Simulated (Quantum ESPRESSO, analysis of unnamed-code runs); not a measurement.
# Vibrations at H_O in HfSiO4 (I4_1/amd) from displaced atoms (Quantum ESPRESSO)

Aim: the highest vibrational modes at H_O in HfSiO4 (I4_1/amd), charge +1, from forces under small displacements. Model: a cell of 48 host atoms with 1 O taken out and 1 H put in.

Program: Quantum ESPRESSO 7.5. Level of theory: Quantum ESPRESSO plane-wave DFT, PBE, GBRV 1.5 PBE potentials; relaxation and finite-displacement force constants of a defect supercell. Results are calculated unless marked as measured.

## 1. Starting point

The cell holds 48 atoms: 8 Hf, 8 Si, 31 O and 1 H. Its edges and angles: a = 8.950 Å, b = 8.950 Å, c = 9.384 Å, α = 58.4°, β = 58.4°, γ = 63.2°. It derives from HfSiO4. Nearest the centre at fractional (0.692, 0.376, 0.308): H23 at 0.02 Å, Si12 at 1.64 Å, Hf3 at 2.11 Å, Hf7 at 2.25 Å, O28 at 2.44 Å, O34 at 2.47 Å, O44 at 2.77 Å, O37 at 2.81 Å. The cell carries charge +1.

The host's cell was relaxed beforehand at this level; the supercell's shortest repeat is 9.0 Å, and it is sampled at the zone centre.

## 2. Relaxation

Harmonic modes want a structure without forces; the start is slightly displaced and has no symmetry.

pw.in

```
&CONTROL
  calculation = 'relax'
  prefix = 'pwscf'
  outdir = './tmp'
  pseudo_dir = './pseudo'
  tprnfor = .true.
  disk_io = 'low'
  nstep = 90
  forc_conv_thr = 0.00047
  etot_conv_thr = 0.0001
/
&SYSTEM
  ibrav = 0
  nat = 48
  ntyp = 4
  ecutwfc = 45
  ecutrho = 360
  nbnd = 165
  occupations = 'smearing'
  smearing = 'fd'
  degauss = 0.00073499
  tot_charge = 1
  nosym = .true.
/
&ELECTRONS
  conv_thr = 5d-08
  electron_maxstep = 100
  mixing_beta = 0.5
/
&IONS
  ion_dynamics = 'bfgs'
/
ATOMIC_SPECIES
Hf   178.4900 hf_pbe_v1.uspp.F.UPF
Si    28.0850 si_pbe_v1.uspp.F.UPF
O     15.9990 o_pbe_v1.2.uspp.F.UPF
H      1.0080 h_pbe_v1.4.uspp.F.UPF
CELL_PARAMETERS angstrom
   0.0000000000    6.6353332703    6.0065271898
   6.6353332703    0.0000000000    6.0065271898
   6.6353332703    6.6353332703    0.0000000000
ATOMIC_POSITIONS crystal
Hf     0.0000640271    0.0006274765   -0.0008996914
Hf     0.2551363256    0.2477313337    0.2485570598
Hf     0.5024943682    0.4996499522    0.4962409721
Hf     0.7556364771    0.7513180850    0.7456878466
Hf     0.1247559868    0.6256564162    0.8750781064
Hf     0.3724032114    0.8709961246    0.1270257390
Hf     0.6238380160    0.1279901087    0.3747083782
Hf     0.8709397293    0.3747025763    0.6304929487
Si     0.1280811987    0.6242627226    0.3722566379
Si     0.3738124689    0.8780051574    0.6236308761
Si     0.6265141287    0.1269173792    0.8738459325
Si     0.8742297820    0.3743812436    0.1246897640
Si    -0.0003095496   -0.0021777137    0.4995675434
Si     0.2503180611    0.2497655951    0.7522663650
Si     0.5035932032    0.4997395957   -0.0014751850
Si     0.7511000231    0.7522344710    0.2492666878
O      0.0648698997    0.2567884150    0.7457261920
O      0.3138452353    0.5009890854    1.0020346615
O      0.5673583139    0.7536441580    0.2464061312
O      0.8126164750    0.0003056622    0.4971967339
O      0.1902039801    0.8732815898    0.8114556095
O      0.4407871317    0.1260075682    0.0572546326
H      0.6912475522    0.3744349963    0.3110298700
O      0.9371019092    0.6282845890    0.5593777718
O      0.1231153044    0.4417606963    0.3766385346
O      0.3774669985    0.6906250372    0.6234226676
O      0.6259600200    0.9459333355    0.8717170530
O      0.8722029915    0.1943147421    0.1229007063
O      0.0013545488    0.8164516084    0.6840508864
O      0.2505646084    0.0670669833    0.9318558931
O      0.5017888190    0.3170883473    0.1818512521
O      0.7546063770    0.5690830651    0.4277242652
O      0.1847598444    0.9971100044    0.3172956505
O      0.4343873879    0.2479061037    0.5653593299
O      0.6849061377    0.4977768463    0.8146594138
O      0.9351331857    0.7438859858    0.0686224747
O      0.0613124920    0.3718100127    0.1255991961
O      0.3090340431    0.6221505166    0.3757813126
O      0.5597203440    0.8724169465    0.6270474450
O      0.8096467844    0.1206096832    0.8769629391
O      0.1235118609    0.8083345211    0.1933794878
O      0.3774929641    0.0551304840    0.4418793166
O      0.6238438003    0.3057459785    0.6940244685
O      0.8723339413    0.5587927477    0.9449125161
O      0.2466184331    0.4322118499    0.7522693321
O      0.4986689278    0.6797490564    0.0029644836
O      0.7454023696    0.9346545290    0.2465803618
O      0.9990337266    0.1821985420    0.5002060916
K_POINTS gamma
```

Started as:

```
> OMP_NUM_THREADS=1 mpirun -n 4 pw.x -in pw.in > pw.out
```

The program printed:

```text
[shortened: banners, details of potentials and solvers, and blank lines are left out]
     gamma-point specific algorithms are used
     one sub-group per band group will be used
     scalapack distributed-memory algorithm (size of sub-group:  2*  2 procs)
     bravais-lattice index     =            0
     lattice parameter (alat)  =      16.9134  a.u.
     unit-cell volume          =    3569.2381 (a.u.)^3
     number of atoms/cell      =           48
     number of atomic types    =            4
     number of electrons       =       314.00
     number of Kohn-Sham states=          165
     kinetic-energy cutoff     =      45.0000  Ry
     charge density cutoff     =     360.0000  Ry
     scf convergence threshold =      5.0E-08
     mixing beta               =       0.5000
     number of iterations used =            8  plain     mixing
     energy convergence thresh.=      1.0E-04
     force convergence thresh. =      4.7E-04
     Exchange-correlation=  SLA  PW   PBX  PBC
                           (   1   4   3   4   0   0   0)
     nstep                     =           90
     crystal axes: (cart. coord. in units of alat)
               a(1) = (   0.000000   0.741362   0.671106 )
               a(2) = (   0.741362   0.000000   0.671106 )
               a(3) = (   0.741362   0.741362   0.000000 )
     PseudoPot. # 1 for Hf read from file:
     hf_pbe_v1.uspp.F.UPF
     Pseudo is Ultrasoft + core correction, Zval = 12.0
[...]
PseudoPot. # 2 for Si read from file:
     si_pbe_v1.uspp.F.UPF
     Pseudo is Ultrasoft + core correction, Zval =  4.0
[...]
PseudoPot. # 3 for O  read from file:
     o_pbe_v1.2.uspp.F.UPF
     Pseudo is Ultrasoft + core correction, Zval =  6.0
[...]
PseudoPot. # 4 for H  read from file:
     h_pbe_v1.4.uspp.F.UPF
     Pseudo is Ultrasoft, Zval =  1.0
     atomic species   valence    mass     pseudopotential
     Hf               12.00   178.49000     Hf( 1.00)
     Si                4.00    28.08500     Si( 1.00)
     O                 6.00    15.99900     O ( 1.00)
     H                 1.00     1.00800     H ( 1.00)
     No symmetry found
     site n.     atom                  positions (alat units)
         1        Hf     tau(   1) = (  -0.0002018  -0.0006195   0.0004641  )
         2        Hf     tau(   2) = (   0.3679292   0.3734190   0.3374773  )
         3        Hf     tau(   3) = (   0.7383154   0.7404242   0.6725447  )
         4        Hf     tau(   4) = (   1.1098229   1.1130244   1.0113257  )
[...]
number of k points=     1  Fermi-Dirac smearing, width (Ry)=  0.0007
                       cart. coord. in units 2pi/alat
        k(    1) = (   0.0000000   0.0000000   0.0000000), wk =   2.0000000
     Dense  grid:   205785 G-vectors     FFT dimensions: ( 108, 108, 108)
     Smooth grid:    72801 G-vectors     FFT dimensions: (  75,  75,  75)
     Check: negative core charge=   -0.000004
     starting charge     298.9946, renormalised to     314.0000
     Self-consistent Calculation
     iteration #  1     ecut=    45.00 Ry     beta= 0.50
     total energy              =   -2355.73990840 Ry
     estimated scf accuracy    <       8.81216712 Ry
     iteration #  2     ecut=    45.00 Ry     beta= 0.50
     total energy              =   -2357.78061917 Ry
     estimated scf accuracy    <       1.34030880 Ry
     iteration #  3     ecut=    45.00 Ry     beta= 0.50
     total energy              =   -2357.95636527 Ry
     estimated scf accuracy    <       0.14515017 Ry
[...]
c_bands:  1 eigenvalues not converged
[...]
[... 122 further cycles ...]
[...]
estimated scf accuracy    <       0.00000016 Ry
     iteration #  4     ecut=    45.00 Ry     beta= 0.50
     total energy              =   -2358.07764940 Ry
     estimated scf accuracy    <       0.00000001 Ry
     iteration #  5     ecut=    45.00 Ry     beta= 0.50
     total energy              =   -2358.07764940 Ry
     estimated scf accuracy    <          1.9E-09 Ry
     iteration #  6     ecut=    45.00 Ry     beta= 0.50
     End of self-consistent calculation
          k = 0.0000 0.0000 0.0000 (  9065 PWs)   bands (ev):
   -52.9347 -52.8901 -52.8245 -52.7800 -52.6880 -52.6867 -52.6249 -52.6249
   -21.7476 -21.6688 -21.6103 -21.5873 -21.5657 -21.5600 -21.5165 -21.4870
   -21.4787 -21.4659 -21.4572 -21.4075 -21.3984 -21.3637 -21.3589 -21.3573
   -21.3423 -21.3161 -21.2862 -21.2818 -21.2614 -21.2520 -21.2466 -21.2171
[...]
the Fermi energy is     9.5842 ev
!    total energy              =   -2358.07764940 Ry
     estimated scf accuracy    <          1.3E-10 Ry
     smearing contrib. (-TS)   =       0.00000000 Ry
     internal energy E=F+TS    =   -2358.07764940 Ry
     The total energy is F=E-TS. E is the sum of the following terms:
     one-electron contribution =    -533.71814950 Ry
     hartree contribution      =     444.59114055 Ry
     xc contribution           =    -870.94106244 Ry
     ewald contribution        =   -1398.00957801 Ry
     convergence has been achieved in   6 iterations
     Forces acting on atoms (cartesian axes, Ry/au):
     atom    1 type  1   force =    -0.00009687   -0.00005690    0.00000905
     atom    2 type  1   force =    -0.00016346   -0.00008990   -0.00006009
     atom    3 type  1   force =    -0.00011065    0.00005662   -0.00002068
     atom    4 type  1   force =    -0.00007040   -0.00001808   -0.00010387
[...]
Total force =     0.001952     Total SCF correction =     0.000031
     Energy error            =      7.6E-06 Ry
     Gradient error          =      5.4E-04 Ry/Bohr
     number of scf cycles    =  19
     number of bfgs steps    =  18
     energy             old  =   -2358.0776417644 Ry
     energy             new  =   -2358.0776494037 Ry
     CASE: energy            _new < energy            _old
     new trust radius        =       0.0025949247 bohr
     new conv_thr            =       0.0000000005 Ry
ATOMIC_POSITIONS (crystal)
Hf               0.0016037533        0.0002141133       -0.0018344258
Hf               0.2492602367        0.2496982373        0.2507351366
Hf               0.4902115280        0.5088145489        0.5095298058
Hf               0.7491535871        0.7497526089        0.7506798039
[...]
Check: negative core charge=   -0.000004
     Self-consistent Calculation
     iteration #  1     ecut=    45.00 Ry     beta= 0.50
     total energy              =   -2358.07765378 Ry
     estimated scf accuracy    <       0.00000517 Ry
     iteration #  2     ecut=    45.00 Ry     beta= 0.50
     total energy              =   -2358.07765438 Ry
     estimated scf accuracy    <       0.00000067 Ry
     iteration #  3     ecut=    45.00 Ry     beta= 0.50
     total energy              =   -2358.07765449 Ry
     estimated scf accuracy    <       0.00000011 Ry
     iteration #  4     ecut=    45.00 Ry     beta= 0.50
     total energy              =   -2358.07765451 Ry
     estimated scf accuracy    <          9.6E-09 Ry
     iteration #  5     ecut=    45.00 Ry     beta= 0.50
     total energy              =   -2358.07765451 Ry
     estimated scf accuracy    <          1.4E-09 Ry
     iteration #  6     ecut=    45.00 Ry     beta= 0.50
     End of self-consistent calculation
          k = 0.0000 0.0000 0.0000 (  9065 PWs)   bands (ev):
   -52.9327 -52.8916 -52.8248 -52.7798 -52.6884 -52.6866 -52.6254 -52.6249
   -21.7464 -21.6700 -21.6102 -21.5868 -21.5654 -21.5601 -21.5166 -21.4872
   -21.4787 -21.4659 -21.4574 -21.4075 -21.3985 -21.3638 -21.3591 -21.3575
   -21.3425 -21.3162 -21.2863 -21.2819 -21.2615 -21.2521 -21.2467 -21.2173
[...]
the Fermi energy is     9.5843 ev
!    total energy              =   -2358.07765451 Ry
     estimated scf accuracy    <          6.7E-11 Ry
     smearing contrib. (-TS)   =       0.00000000 Ry
     internal energy E=F+TS    =   -2358.07765451 Ry
     The total energy is F=E-TS. E is the sum of the following terms:
     one-electron contribution =    -533.72343813 Ry
     hartree contribution      =     444.59366094 Ry
     xc contribution           =    -870.94140347 Ry
     ewald contribution        =   -1398.00647385 Ry
     convergence has been achieved in   6 iterations
     Forces acting on atoms (cartesian axes, Ry/au):
     atom    1 type  1   force =    -0.00006326    0.00000204    0.00007278
     atom    2 type  1   force =    -0.00013279   -0.00013482   -0.00012494
     atom    3 type  1   force =    -0.00015655    0.00007061    0.00002227
     atom    4 type  1   force =    -0.00006635    0.00003166   -0.00021885
[...]
Total force =     0.001487     Total SCF correction =     0.000020
     Energy error            =      5.1E-06 Ry
     Gradient error          =      4.1E-04 Ry/Bohr
     bfgs converged in  20 scf cycles and  19 bfgs steps
     (criteria: energy <  1.0E-04 Ry, force <  4.7E-04 Ry/Bohr)
     End of BFGS Geometry Optimization
     Final energy             =   -2358.0776545115 Ry
Begin final coordinates
ATOMIC_POSITIONS (crystal)
Hf               0.0016037533        0.0002141133       -0.0018344258
Hf               0.2492602367        0.2496982373        0.2507351366
Hf               0.4902115280        0.5088145489        0.5095298058
Hf               0.7491535871        0.7497526089        0.7506798039
[...]
End final coordinates
   JOB DONE.
```

Wall time 8.6 min (4 MPI ranks of Arm Neoverse V1, shared host); peak memory 1.8 GiB; 35 min of CPU time.

Relaxation path:

```csv
step,energy less that of the first step (eV)
0,0.0000
1,-0.7863
2,-0.9950
3,-1.0956
4,-1.1399
5,-1.1720
6,-1.1845
7,-1.1951
8,-1.2015
9,-1.2058
10,-1.2089
11,-1.2117
12,-1.2135
13,-1.2145
14,-1.2151
15,-1.2155
16,-1.2157
17,-1.2158
18,-1.2159
19,-1.2160
```

The atoms that moved most (Å):

```csv
atom,dx,dy,dz,length
H23,-0.016,-0.011,0.249,0.249
Hf7,-0.100,0.009,-0.116,0.154
Hf3,0.149,0.007,-0.019,0.150
O34,-0.005,0.001,0.102,0.102
O32,-0.019,-0.002,-0.074,0.077
O19,-0.042,0.025,-0.058,0.076
O20,0.055,-0.007,0.051,0.075
Si14,-0.058,-0.019,0.039,0.072
```

First to last step the energy falls by 1.216 eV; the largest move, 0.25 Å, is that of H23.

## 3. Displaced atoms

Forces at +u and −u give one row of force constants by a central difference; the threshold is tighter, since small differences of forces are read.

4 atoms, the light atom and those nearest to it (Hf3, Si12, H23 and O28) are moved by ±0.015 Å along x, y and z, one at a time: 24 runs. The first:

pw.in

```
&CONTROL
  calculation = 'scf'
  prefix = 'pwscf'
  outdir = './tmp'
  pseudo_dir = './pseudo'
  tprnfor = .true.
  disk_io = 'low'
/
&SYSTEM
  ibrav = 0
  nat = 48
  ntyp = 4
  ecutwfc = 45
  ecutrho = 360
  nbnd = 165
  occupations = 'smearing'
  smearing = 'fd'
  degauss = 0.00073499
  tot_charge = 1
  nosym = .true.
/
&ELECTRONS
  conv_thr = 1d-09
  electron_maxstep = 100
  mixing_beta = 0.5
  startingpot = 'file'
  startingwfc = 'file'
/
ATOMIC_SPECIES
Hf   178.4900 hf_pbe_v1.uspp.F.UPF
Si    28.0850 si_pbe_v1.uspp.F.UPF
O     15.9990 o_pbe_v1.2.uspp.F.UPF
H      1.0080 h_pbe_v1.4.uspp.F.UPF
CELL_PARAMETERS angstrom
   0.0000000000    6.6353332703    6.0065271898
   6.6353332703    0.0000000000    6.0065271898
   6.6353332703    6.6353332703    0.0000000000
ATOMIC_POSITIONS crystal
Hf     0.0016037533    0.0002141133   -0.0018344258
Hf     0.2492602367    0.2496982373    0.2507351366
Hf     0.4890812155    0.5099448614    0.5106601183
[... 3 atom lines left out ...]
Hf     0.6223896693    0.1100876069    0.3775269025
[... 4 atom lines left out ...]
Si     0.8802228200    0.3736810351    0.1198176873
[... 10 atom lines left out ...]
H      0.7123189272    0.3947709453    0.2882987644
[... 4 atom lines left out ...]
O      0.8673888130    0.1920821122    0.1325119485
[... 5 atom lines left out ...]
O      0.4433382838    0.2559319996    0.5565157366
[... 13 atom lines left out ...]
O      0.9980071549    0.1830200274    0.5007841718
K_POINTS gamma
```

The program printed:

```text
[shortened: banners, details of potentials and solvers, and blank lines are left out]
[banner, memory and clock lines left out]
     gamma-point specific algorithms are used
     one sub-group per band group will be used
     bravais-lattice index     =            0
     lattice parameter (alat)  =      16.9134  a.u.
     unit-cell volume          =    3569.2381 (a.u.)^3
     number of atoms/cell      =           48
     number of atomic types    =            4
     number of electrons       =       314.00
     number of Kohn-Sham states=          165
     kinetic-energy cutoff     =      45.0000  Ry
     charge density cutoff     =     360.0000  Ry
     scf convergence threshold =      1.0E-09
     mixing beta               =       0.5000
     number of iterations used =            8  plain     mixing
     Exchange-correlation=  SLA  PW   PBX  PBC
                           (   1   4   3   4   0   0   0)
     crystal axes: (cart. coord. in units of alat)
[...]
Check: negative core charge=   -0.000004
     The initial density is read from file :
     ./tmp/pwscf.save/charge-density
     Self-consistent Calculation
     iteration #  1     ecut=    45.00 Ry     beta= 0.50
     total energy              =   -2358.06746438 Ry
     estimated scf accuracy    <       0.04392656 Ry
     iteration #  2     ecut=    45.00 Ry     beta= 0.50
[...]
total energy              =   -2358.07747284 Ry
     estimated scf accuracy    <          1.6E-09 Ry
     iteration # 10     ecut=    45.00 Ry     beta= 0.50
[...]
k = 0.0000 0.0000 0.0000 (  9065 PWs)   bands (ev):
   -52.9202 -52.8856 -52.8245 -52.7928 -52.6886 -52.6868 -52.6236 -52.6231
[...]
the Fermi energy is     9.5837 ev
!    total energy              =   -2358.07747284 Ry
     estimated scf accuracy    <          1.9E-10 Ry
[...]
convergence has been achieved in  10 iterations
     Forces acting on atoms (cartesian axes, Ry/au):
     atom    1 type  1   force =     0.00069212    0.00000229    0.00005826
[...]
Total force =     0.015620     Total SCF correction =     0.000032
```

Elapsed: 35 s, on 4 MPI ranks; peak memory 1.7 GiB; 2.3 min of CPU time.

Force on H23 when it is itself moved (eV/Å):

```csv
move,Fx,Fy,Fz
−x,0.1719,-0.0046,-0.0773
+x,-0.1654,-0.0052,0.0696
−y,0.0001,0.0231,-0.0010
+y,-0.0005,-0.0330,-0.0007
−z,-0.0713,-0.0051,0.0872
+z,0.0756,-0.0047,-0.0905
```

The 24 runs took 12 min together.

## 4. The modes

The force constants among the moved atoms are symmetrised, corrected on the diagonal by the sum over all atoms, weighted by the masses and diagonalised.

Frequencies (cm⁻¹): 176, 178, 188, 283, 303, 442, 563, 586, 742, 929, 958, 1974.

The highest, neighbours within 1.3 cm⁻¹ together:

```csv
mode (cm⁻¹),modes,mostly on,share
1974,1,H23,0.98
958,1,O28,0.62
929,1,H23,0.89
742,1,H23,0.78
586,1,Si12,0.78
563,1,Si12,0.75
442,1,O28,0.79
303,1,O28,0.99
```

With one mass changed (modes that lie mostly on that atom and can be followed):

```csv
atom,new mass (u),mode (cm⁻¹),with the new mass (cm⁻¹),old over new
H23,2.014,1974,1412,1.398
H23,2.014,929,701,1.325
```

## 5. Results

| Quantity | Value |
| --- | --- |
| atoms displaced | 4 |
| highest modes | 1974, 958, 929, 742 cm⁻¹ |
| highest mode lies on | H23, share 0.98 |

What this shows: The highest mode lies at 1974 cm⁻¹, with a share of 0.98 on H23. In the relaxed cell the nearest neighbours of H23 are Si12 at 1.54 Å, Hf3 at 2.32 Å and O28 at 2.40 Å. A mass of 2.01 u on H23 moves the 1974 cm⁻¹ mode to 1412 cm⁻¹, a ratio of 1.398 against 1.414 for the atom alone on a fixed wall. The host's spectrum isn't part of this session; modes inside it are discrete here only because the other atoms are held. The runs told in this session's steps took 21 min of wall time together, on 4 MPI ranks. Limits: harmonic modes at zero temperature, one cell at the zone centre, and PBE's own bond lengths, which move frequencies by a few per cent; hydrogen in a bridge or a short hydrogen bond is strongly anharmonic, and modes on the outer displaced atoms depend on the cut.

[Logs are printed without paths, hosts, clocks, repeated set-up lines and the standing remarks that a program may print on its own settings, such as how far it seeks lower states.]

[Hosts, paths, dates, database ids (printed as entryN), source tags and the programs' standing remarks are cut or masked in the printed files.]
